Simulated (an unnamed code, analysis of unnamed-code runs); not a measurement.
# Li9S3N (Pm-3m):H_i (+1), local modes and isotope shifts

Which modes are local to H_i in Li9S3N (Pm-3m), and how do they shift with mass?

Calculated with the unnamed code; plane-wave PAW DFT, PBEsol; finite-displacement force constants among the atoms nearest to a defect, the others at rest.

### 1. Set-up

The cell holds 105 atoms: 72 Li, 24 S, 8 N and 1 H. Its edges and angles: a = 10.909 Å, b = 10.909 Å, c = 10.909 Å, α = 90.0°, β = 90.0°, γ = 90.0°. It derives from Li9S3N (space group Pm-3m). Nearest the centre at fractional (0.554, 0.554, 0.554): H105 at 0.94 Å, N104 at 1.02 Å, Li93 at 1.23 Å, Li44 at 2.02 Å, Li69 at 2.15 Å, Li87 at 2.16 Å, Li19 at 2.64 Å, Li27 at 2.64 Å. The cell carries charge +1.

The cell's shortest repeat is 10.9 Å.

### 2. Vibrational modes, charge +1

Forces under small displacements give the force constants. A mode that lives on the defect needs only the atoms around it, at up to six displacements each.

The 5 atoms nearest to the defect's starting centre are displaced in turn, the others stay at rest.

The choice cuts a shell of neighbours at 2.16 Å, so modes on the outermost atoms depend on the cut, which can also split degenerate modes.

Input file phon.qp1/input.yaml:

```yaml
crystal:
  lattice:
    - [10.90945604, 0.0, 0.0]
    - [0.0, 10.90945604, 0.0]
    - [0.0, 0.0, 10.90945604]
  atoms:
    - { symbol: Li, position: [0.39071698596, 0.10837799714, 0.39177457983] }
    - { symbol: Li, position: [0.10857316226, 0.10858681198, 0.10841029252] }
    - { symbol: Li, position: [0.3893731305, 0.38715840163, 0.38697727745] }
    - { symbol: Li, position: [0.10819102869, 0.3918960433, 0.10867101837] }
    - { symbol: Li, position: [0.39026677199, 0.10838795534, 0.10820748981] }
    - { symbol: Li, position: [0.39071769758, 0.39195721147, 0.10820203117] }
    - { symbol: Li, position: [0.24719425722, 0.24790428813, 0.24772611688] }
    - { symbol: Li, position: [0.10763165545, 0.39195249354, 0.39177385909] }
    - { symbol: Li, position: [0.10819188239, 0.10884708327, 0.39171197442] }
    - { symbol: S, position: [0.24923084412, 0.25063440733, 0.00028848458] }
    - { symbol: S, position: [-0.00088542005, 0.2504238559, 0.2502429343] }
    - { symbol: S, position: [0.24923120006, 0.0004619241, 0.25045401584] }
    - { symbol: "N", position: [0.000627564, 0.00047519693, 0.0002969579] }
    - { symbol: Li, position: [0.39027312753, 0.108386499, 0.89236090842] }
    - { symbol: Li, position: [0.10821958097, 0.10886099302, 0.60879095297] }
    - { symbol: Li, position: [0.39070562131, 0.39197110329, 0.89234382934] }
    - { symbol: Li, position: [0.10765051578, 0.39196298691, 0.60878286892] }
    - { symbol: Li, position: [0.39070584427, 0.10839129928, 0.60876434798] }
    - { symbol: Li, position: [0.38930827506, 0.38716871853, 0.61357960628] }
    - { symbol: Li, position: [0.24718095993, 0.24786513237, 0.75286606414] }
    - { symbol: Li, position: [0.10822509333, 0.39193667594, 0.89188577113] }
    - { symbol: Li, position: [0.10858076665, 0.10857926808, 0.89217661288] }
    - { symbol: S, position: [0.25106987151, 0.25199425496, 0.50025934022] }
    - { symbol: S, position: [-0.00084654481, 0.25041297078, 0.75031906896] }
    - { symbol: S, position: [0.24922024478, 0.00046761678, 0.75010601944] }
    - { symbol: "N", position: [-0.00025466565, 0.00046110488, 0.50027057504] }
    - { symbol: Li, position: [0.3893102221, 0.61376339643, 0.38699115819] }
    - { symbol: Li, position: [0.10822197528, 0.60897719838, 0.10867619391] }
    - { symbol: Li, position: [0.39070720005, 0.89251925456, 0.39179538468] }
    - { symbol: Li, position: [0.1085833892, 0.89235247733, 0.1083964754] }
    - { symbol: Li, position: [0.39070897688, 0.60894761034, 0.10821337308] }
    - { symbol: Li, position: [0.39027389761, 0.89253971428, 0.10820396109] }
    - { symbol: Li, position: [0.24718193287, 0.75304789598, 0.24769021785] }
    - { symbol: Li, position: [0.1082265247, 0.89206316701, 0.39175944494] }
    - { symbol: Li, position: [0.10765034506, 0.60896207212, 0.39178630374] }
    - { symbol: S, position: [0.24922259009, 0.7502851709, 0.00028363159] }
    - { symbol: S, position: [-0.00084678324, 0.75049722261, 0.25023538403] }
    - { symbol: S, position: [0.25107133955, 0.50044341324, 0.25181693195] }
    - { symbol: "N", position: [-0.00025457241, 0.50044948523, 0.00028106582] }
    - { symbol: Li, position: [0.39071950751, 0.60896057167, 0.89235856417] }
    - { symbol: Li, position: [0.10761077547, 0.60896314611, 0.60878784962] }
    - { symbol: Li, position: [0.39025476271, 0.89254491365, 0.89236010203] }
    - { symbol: Li, position: [0.10818989889, 0.89207267681, 0.60884046219] }
    - { symbol: Li, position: [0.3893857188, 0.61376061664, 0.61358440715] }
    - { symbol: Li, position: [0.39071758261, 0.89253553161, 0.60878420538] }
    - { symbol: Li, position: [0.2472085209, 0.75299145083, 0.75282277464] }
    - { symbol: Li, position: [0.10859255479, 0.8923372056, 0.8921564478] }
    - { symbol: Li, position: [0.10819047768, 0.60901683781, 0.8918923874] }
    - { symbol: S, position: [0.25106630748, 0.74892739304, 0.50030613133] }
    - { symbol: S, position: [-0.000891455, 0.75050872527, 0.75033047726] }
    - { symbol: S, position: [0.2510683394, 0.50048084729, 0.74874940599] }
    - { symbol: "N", position: [-0.00092316981, 0.50046170767, 0.50028395976] }
    - { symbol: Li, position: [0.89168365607, 0.10861986783, 0.39194808303] }
    - { symbol: Li, position: [0.60744253726, 0.10837586428, 0.10819005856] }
    - { symbol: Li, position: [0.89094246286, 0.39187901971, 0.39170341279] }
    - { symbol: Li, position: [0.60808310906, 0.39159115586, 0.10803210631] }
    - { symbol: Li, position: [0.89308323317, 0.10800768471, 0.10782244591] }
    - { symbol: Li, position: [0.8916830842, 0.39211983021, 0.10843064416] }
    - { symbol: Li, position: [0.75669075276, 0.24367757886, 0.24350237941] }
    - { symbol: Li, position: [0.612410223, 0.37835433721, 0.37817329271] }
    - { symbol: Li, position: [0.60808040033, 0.10821792285, 0.39141794375] }
    - { symbol: S, position: [0.75026520253, 0.24990805403, 0.00027885556] }
    - { symbol: S, position: [0.49831422105, 0.24904910467, 0.24886909237] }
    - { symbol: S, position: [0.75026519215, 0.00046512958, 0.24972989698] }
    - { symbol: "N", position: [0.49911441747, 0.00047064902, 0.00029007903] }
    - { symbol: Li, position: [0.89310170175, 0.10801955601, 0.89275859737] }
    - { symbol: Li, position: [0.60807792837, 0.10820274932, 0.60916581646] }
    - { symbol: Li, position: [0.89171603254, 0.39208469942, 0.8921359075] }
    - { symbol: Li, position: [0.61238186015, 0.37828902208, 0.62244066503] }
    - { symbol: Li, position: [0.8917210245, 0.1086002717, 0.60863488184] }
    - { symbol: Li, position: [0.89096141904, 0.39187816205, 0.60886235566] }
    - { symbol: Li, position: [0.75674613867, 0.24367830951, 0.75704979937] }
    - { symbol: Li, position: [0.60807397312, 0.39157823614, 0.89252394334] }
    - { symbol: Li, position: [0.60745486554, 0.10837880779, 0.89237853898] }
    - { symbol: S, position: [0.74784844077, 0.25135670463, 0.50030204508] }
    - { symbol: S, position: [0.49826168039, 0.24902994169, 0.7516978104] }
    - { symbol: S, position: [0.75028839229, 0.00045800873, 0.75084149511] }
    - { symbol: "N", position: [0.49963003334, 0.00045426856, 0.50028486516] }
    - { symbol: Li, position: [0.8909614696, 0.60903774272, 0.39169771493] }
    - { symbol: Li, position: [0.60808088819, 0.60933937825, 0.108028999] }
    - { symbol: Li, position: [0.89171672209, 0.89232308921, 0.39189951958] }
    - { symbol: Li, position: [0.6074586457, 0.89256364258, 0.10820268509] }
    - { symbol: Li, position: [0.89172465265, 0.60880837622, 0.10842629154] }
    - { symbol: Li, position: [0.89310297093, 0.89294286155, 0.10784877851] }
    - { symbol: Li, position: [0.75674538644, 0.75721960772, 0.24349968844] }
    - { symbol: Li, position: [0.60807717745, 0.89270840675, 0.39139695742] }
    - { symbol: Li, position: [0.61238111772, 0.62261984092, 0.37810569827] }
    - { symbol: S, position: [0.75028964791, 0.75101919665, 0.00028484322] }
    - { symbol: S, position: [0.49826721629, 0.75187964474, 0.24885018922] }
    - { symbol: S, position: [0.74785093268, 0.50047561534, 0.25117773939] }
    - { symbol: "N", position: [0.49963089, 0.50046304161, 0.00027658162] }
    - { symbol: Li, position: [0.89168729319, 0.60874428118, 0.89212473171] }
    - { symbol: Li, position: [0.61250954607, 0.62273037064, 0.62254869137] }
    - { symbol: Li, position: [0.89313302474, 0.89297190097, 0.89279875824] }
    - { symbol: Li, position: [0.60809329868, 0.89270285912, 0.60915944026] }
    - { symbol: Li, position: [0.89091176354, 0.60903981969, 0.60885704314] }
    - { symbol: Li, position: [0.89168546594, 0.8923004822, 0.60855911753] }
    - { symbol: Li, position: [0.75687097307, 0.7573948877, 0.75720987921] }
    - { symbol: Li, position: [0.60743515448, 0.89256724201, 0.89239325643] }
    - { symbol: Li, position: [0.60809645879, 0.60934186075, 0.89253124451] }
    - { symbol: S, position: [0.74784968267, 0.74956659303, 0.50025108524] }
    - { symbol: S, position: [0.49827647157, 0.75190259689, 0.75172575784] }
    - { symbol: S, position: [0.74784751736, 0.50042963074, 0.74938739783] }
    - { symbol: "N", position: [0.49928735561, 0.50045429952, 0.5002731312] }
    - { symbol: H, position: [0.59487664389, 0.5005912335, 0.50041082834] }
  host:
    repeats: [2, 2, 2]
    atoms:
      - { symbol: Li, position: [0.78303726, 0.21696274, 0.78303726] }
      - { symbol: Li, position: [0.21696274, 0.21696274, 0.21696274] }
      # ... 11 more atoms of the perfect host
total_charge: 1
basis:
  ecutwfc: 420
  xc_grid: 2
hamiltonian:
  xc: pbesol
kpoints:
  mp_grid: { grid: [1, 1, 1] }
scf:
  occupations: { method: fermi_dirac, width: 0.01 }
  max_iter: 60
output: {}
checkpoint:
  read: "../qp1.relax_smeared.run"
  write: "../phon.qp1.run"
  compress: false
  write_wavefunctions: false
  write_every: 100000
phonons:
  supercell: [1, 1, 1]
  displaced_sites: [43, 68, 92, 103, 104]
```

The run is started by

```console
$ dft run input.yaml --threads 4 --pin off --max-ram 7536MiB --backend cpu --events-out ev --progress --plain --runs-dir out
```

Numbers of over 12 decimals in the logs are rounded to 6 here.

What it wrote:

```text
[... repeated set-up lines and file paths are left out, and long positions are rounded to six places ...]
Warning: the atoms were moved onto the symmetric positions of the space group found under crystal.symmetry.tolerance 1.0e-5 (fractional; [...]
Warning: checkpoint.read: the run can stay near the saved state's solution: 86 site(s) moved relative to the saved geometry (max |Δs| = 5.160e-6 fractional); [...]
Engine: dft, aarch64-unknown-linux-gnu
Pseudopotentials: kind: paw
Pseudopotential: Li, paw, valence charge 3, recommended cutoff 420 eV (normal), Li.paw
Pseudopotential: S, paw, valence charge 6, recommended cutoff 420 eV (normal), S.paw
Pseudopotential: N, paw, valence charge 5, recommended cutoff 420 eV (normal), N.paw
Pseudopotential: H, paw, valence charge 1, recommended cutoff 420 eV (normal), H.paw
Functional definition: PBEsol
  exchange = pbesol_x
  correlation = pbesol_c
Crystal: 105 atoms, lattice volume = 1298.402 Å³
Basis set: ecut = 420 eV, 25413 PW (Γ), exchange–correlation on 150×150×150 points (8 copies of the dense FFT grid, shifted against one another)
Bands: 305, of which v1, the nominal top of the filled ones, is band 200 counted from 1 (199 counted from 0)
Symmetry: 2 space group operations
k-points: 1
Non-local potential: Li, projectors of the file, l = 0: 3, l = 1: 2, l = 2: 1
Non-local potential: S, projectors of the file, l = 0: 2, l = 1: 2, l = 2: 2
Non-local potential: N, projectors of the file, l = 0: 2, l = 1: 2, l = 2: 1
Non-local potential: H, projectors of the file, l = 0: 2, l = 1: 1
PAW form: soft (Blöchl's): semilocal exchange-correlation on the pseudo side does not see the compensation charge
PAW frozen core: S, regenerated for the run's functional, and the local potential with it (the file was generated under x = pbe(κ = 0.804, μ = 0.219515), c = pbe(β = 0.066725))
PAW frozen core: N, regenerated for the run's functional, and the local potential with it (the file was generated under x = pbe(κ = 0.804, μ = 0.219515), c = pbe(β = 0.066725))
PAW one-centre angular grid: Li, 110 points (default); XC on 64 Gauss nodes
PAW one-centre angular grid: S, 110 points (default); XC on 64 Gauss nodes
PAW one-centre angular grid: N, 110 points (default); XC on 64 Gauss nodes
PAW one-centre angular grid: H, 110 points (default); XC on 64 Gauss nodes
Initial density: read from a saved state, or passed on in memory by an earlier SCF of this step, an earlier step, the calling program or the single point that the run made first, carried with its atoms to this geometry
Initial wavefunctions: pseudopotential atomic-orbital guess
Functional: x = pbesol(κ = 0.804, μ = 0.123457), c = pbesol(β = 0.046)
iter 1 solved again at ethr=2.84e-8 eV; its pass at ethr=3.10e-3 eV (dr2=1.14e-4 eV) is discarded
SCF iter   1: F=—  HF=-39012.431003 eV  |F-HF|=—  |Δ(HF+E_count)|=         —  Δρ=2.49e-6  dr2=3.66e-8  ethr=2.84e-8  ⟨swp⟩=23.0  Hψ=4566  notcnv=0  defer=8
preconditioner: auto → Resta (q_TF=auto, 2.242 Å⁻¹)  ε∞=3.5  [insulator: Δε(μ)=2.302 eV  Ē_g=10.449 eV  σ=0.010 eV  W_gap=1.00  n_scr=250 (ndim 8)  ℏωp=16.5 eV  f_vac=0.000  D(μ)=0.00/eV (n_scr^D=0)  ε∞_Penn≈3.5]
SCF iter   2: F=—  HF=-39012.429707 eV  |F-HF|=—  |Δ(HF+E_count)|=   1.30e-3  Δρ=1.07e-6  dr2=8.09e-9  ethr=9.14e-12  ⟨swp⟩=3.0  Hψ=746  notcnv=0  defer=8
SCF iter   3: F=—  HF=-39012.429707 eV  |F-HF|=—  |Δ(HF+E_count)|=   4.63e-9  Δρ=7.11e-7  dr2=3.52e-9  ethr=2.02e-12  ⟨swp⟩=2.0  Hψ=401  notcnv=0  defer=8
SCF iter   4: F=—  HF=-39012.429707 eV  |F-HF|=—  |Δ(HF+E_count)|=   3.60e-9  Δρ=2.93e-7  dr2=6.96e-10  ethr=1.00e-12  ⟨swp⟩=2.0  Hψ=404  notcnv=0  defer=8
SCF iter   5: F=—  HF=-39012.429707 eV  |F-HF|=—  |Δ(HF+E_count)|=  5.97e-10  Δρ=1.45e-7  dr2=1.59e-10  ethr=1.00e-12  ⟨swp⟩=1.0  Hψ=204  notcnv=0  defer=8
iter 6 did not close the SCF: its close was put off for the readings that it lacked (scf_convergence_deferred on its scf_iter line)
[...]
SCF 7 converged in 11 iterations: F = -39012.429591 eV  dr2 = 2.60e-17
[...]
SCF 8 converged in 7 iterations: F = -39012.429692 eV  dr2 = 1.31e-12
[...]
SCF 9 converged in 12 iterations: F = -39012.429690 eV  dr2 = 6.23e-18
[...]
SCF 10 converged in 8 iterations: F = -39012.429602 eV  dr2 = 4.17e-13
[...]
SCF 11 converged in 12 iterations: F = -39012.429594 eV  dr2 = 1.09e-18
[...]
SCF 12 converged in 7 iterations: F = -39012.429696 eV  dr2 = 2.88e-12
[...]
SCF 13 converged in 12 iterations: F = -39012.429701 eV  dr2 = 1.22e-17
[...]
SCF 14 converged in 7 iterations: F = -39012.429694 eV  dr2 = 1.29e-12
[...]
SCF 19 converged in 13 iterations: F = -39012.429695 eV  dr2 = 2.47e-17
[...]
SCF 20 converged in 7 iterations: F = -39012.429693 eV  dr2 = 1.20e-12
[...]
SCF 21 converged in 13 iterations: F = -39012.429697 eV  dr2 = 2.62e-17
[...]
SCF 22 converged in 7 iterations: F = -39012.429697 eV  dr2 = 1.35e-12
[...]
SCF 23 converged in 13 iterations: F = -39012.429692 eV  dr2 = 2.79e-17
SCF converged after 10 iterations
Free energy (F): -39012.429707 eV
Harris-Foulkes:  -39012.429707 eV  (|F-HF|=1.46e-11)
Internal energy: -39012.429707 eV  (E = F + TS)
E sigma→0 (E₀):  -39012.429707 eV
Fermi energy:    4.903509 eV
--- Per-component energies (eV) ---
  E_band       = -5951.514515
  E_kinetic    = 5264.652039
  E_local      = -12739.199314  (includes V_loc(G=0)·N_el)
  E_nonlocal   = -1334.411316
  E_hartree    = 3871.365475
  E_xc         = -3603.764700
  E_vxc        = -3771.925680  (∫ρ·V_xc dr)
  E_paw        = -16411.563755  (= ΣΔE_a)
  E_vpaw       = -1113.362016  (= ΣTr[D̂ρ^β])
  E_aug_tail   = 0.000824  (compensation charges beyond the density's cutoff)
  E_ewald      = -14061.220534
  E_core_change = 1.711574  (= ΣΔE_core)
  E_smearing   = -0.000000  (= −TS)
  E_closure    = 0.000000  (closes the sum)
  E_deformation_potential = 14.067355  (in the stress; not in F)
  Σ components = -39012.429707   (vs F -39012.429707, Δ=0.00e0)
--- Forces (eV/Å), atoms counted from 1 ---
  atom   1  Li     0.00061373    -0.00023818    -0.00024985
  atom   2  Li    -0.00041382     0.00010522     0.00010522
  [... 16 atoms left out ...]
  atom  19  Li     0.00092622    -0.00098635     0.00088351
  [... 7 atoms left out ...]
  atom  27  Li     0.00092622     0.00088351    -0.00098635
  [... 16 atoms left out ...]
  atom  44  Li     0.00022264     0.00100171     0.00100171
  [... 15 atoms left out ...]
  atom  60  Li     0.00010005    -0.00113933    -0.00113933
  [... 8 atoms left out ...]
  atom  69  Li     0.00010037    -0.00070929     0.00094659
  [... 17 atoms left out ...]
  atom  87  Li     0.00010037     0.00094659    -0.00070929
  [... 5 atoms left out ...]
  atom  93  Li    -0.00075595    -0.00004757    -0.00004757
  [... 9 atoms left out ...]
  atom 103  S     -0.00040032     0.00020666    -0.00084372
  atom 104  N     -0.00290386     0.00022749     0.00022749
  atom 105  H      0.00129475    -0.00105915    -0.00105915
  max |Σ_I F_I| component: 1.66e-5 eV/Å
--- Band table (eV) ---
  k-point 0: bands = ["-41.5280", "-41.5280", "-41.5278", "-41.5277", [... 297 left out ...] "11.3686", "11.3771", "11.4144", "11.4144"]
--- Phonons: 22 displaced members + reference (amplitude 0.0025 Å, Σ member SCF iterations 217) ---
  symmetry images taken by strict's conditions (phonons.symmetry_images: auto; settled by no image being taken that strict refuses)
  force constants formed among 5 of 105 sites (Li 43, Li 68, Li 92, N 103, H 104); the other 100 at rest. The modes move the named sites alone.
  the frequencies, the zero-point energy and the sums are of the block with the acoustic sum rule laid on its rows. Row sums over every site: 1.1e-4 eV/Å² at the most
  transpose residual: 5.3e-5 eV/Å²
  largest component of a force at the reference: 2.9e-3 eV/Å on a named site, 1.6e-3 eV/Å on a site at rest
  frequencies among the named sites at Γ of the cell (cm⁻¹): 267.78 272.82 289.23 315.18 325.90 344.19 361.85 377.71 399.00 408.64 429.71 465.32 876.18 878.08 3173.46
  unstable modes among the named sites: 0
  frequencies as built, with no sum rule (cm⁻¹): 267.78 272.82 289.23 315.18 325.90 344.19 361.85 377.71 399.00 408.64 429.72 465.32 876.18 878.08 3173.45
  zero-point energy: 0.569401 eV/cell   skipped modes (ω ≤ 0): 0
  not written: the harmonic force-constant file, the file of eigenvectors (these modes' are written with the force constants), the density of states and the dispersion, which are of every site
```

It took 3.4 min on 4 threads of Arm Neoverse V2, shared host; peak memory 1.6 GiB.

Reading the cycles: dr2 is the Hartree energy of the density residual (eV), the measure of convergence; HF is the Harris–Foulkes estimate of the energy, which meets the free energy F at convergence.

Frequencies (cm⁻¹): 268, 273, 289, 315, 326, 344, 362, 378, 399, 409, 430, 465, 876, 878, 3173.

The highest modes, neighbours within 0.3 cm⁻¹ together, with the atoms that hold the largest share of the mass-weighted motion:

```tsv
mode (cm⁻¹)	modes	mostly on	share
3173	1	H105	0.93
878	1	H105	0.92
876	1	H105	0.93
465	1	2 Li atoms	0.95
430	1	3 Li atoms	0.91
409	1	3 Li atoms	0.91
399	1	3 Li atoms	0.85
378	1	3 Li atoms	0.94
362	1	3 Li atoms	0.89
344	1	3 Li atoms	0.90
326	1	N104 and 3 Li	0.98
315	1	3 Li atoms	0.68
```

Displacements in the mode at 3173 cm⁻¹, the longest set to 1:

```tsv
atom	x	y	z
H105	-1.00	0.00	0.00
N104	0.07	0.00	0.00
```

The same force constants with one atom's mass changed (harmonic; one of equivalent atoms and modes; a selection: the three modes with most weight on each atom were tried, and rows pass where the shift fits the atom's share). 0.113 u is the muon, whose zero-point motion makes the harmonic value poor.

```tsv
atom	mass (u)	new mass (u)	mode (cm⁻¹)	with the new mass (cm⁻¹)	old over new
H105	1.008	0.113	3174	9176	0.346
H105	1.008	0.113	878	2540	0.346
H105	1.008	0.113	876	2542	0.345
H105	1.008	2.014	3174	2320	1.368
H105	1.008	2.014	878	653	1.345
H105	1.008	2.014	876	646	1.357
H105	1.008	3.016	3174	1956	1.622
H105	1.008	3.016	878	571	1.539
H105	1.008	3.016	876	555	1.579
Li93	6.940	6.015	465	484	0.961
Li93	6.940	6.015	378	386	0.978
Li93	6.940	6.015	315	325	0.969
N104	14.007	15.000	289	281	1.028
N104	14.007	15.000	273	268	1.018
N104	14.007	15.000	268	263	1.017
```

### 3. Outcome

```yaml
atoms_displaced: 5
highest_modes: 3173, 878, 876, 465 cm⁻¹
highest_mode_lies_on: H105, share 0.93
```

**Reading.** The highest mode among the displaced atoms lies at 3173 cm⁻¹, with a share of 0.93 on H105. More than 3 % above the host's highest zone-centre mode (586 cm⁻¹, from a linear-response run of the host's unit cell, which may be at another functional or a lower cutoff, so it is good to some per cent) lie 3173 cm⁻¹ (H105), 878 cm⁻¹ (H105), 876 cm⁻¹ (H105). A mode above the host's spectrum can't spread into the crystal, and holding atoms can only lower the highest mode, so that one is local unless the host has higher modes off the zone centre. In the relaxed cell the nearest neighbours of H105 are N104 at 1.04 Å, Li93 at 1.89 Å and Li69 at 1.89 Å. Deuterium moves the 3174 cm⁻¹ mode to 2320 cm⁻¹, a ratio of 1.368 against √2 = 1.414 for a hydrogen on a fixed wall. These values are harmonic: anharmonicity lowers a free stretch of hydrogen by some per cent, and for hydrogen in a short hydrogen bond or a bridge it is much larger. Limits: harmonic modes at zero temperature, the far atoms held, one cell of 105 atoms sampled at the zone centre, and PBEsol's own bond lengths, which move frequencies by a few per cent.

[Logs are printed without paths, hosts, clocks, repeated set-up lines and the standing remarks that a program may print on its own settings, such as how far it seeks lower states.]

[Hosts, paths, dates, database ids (printed as entryN), source tags and the programs' standing remarks are cut or masked in the printed files.]

[For some hosts the program warned that the k-mesh of the response run may be too coarse for force constants and the static dielectric constant; such warnings are not shown here.]
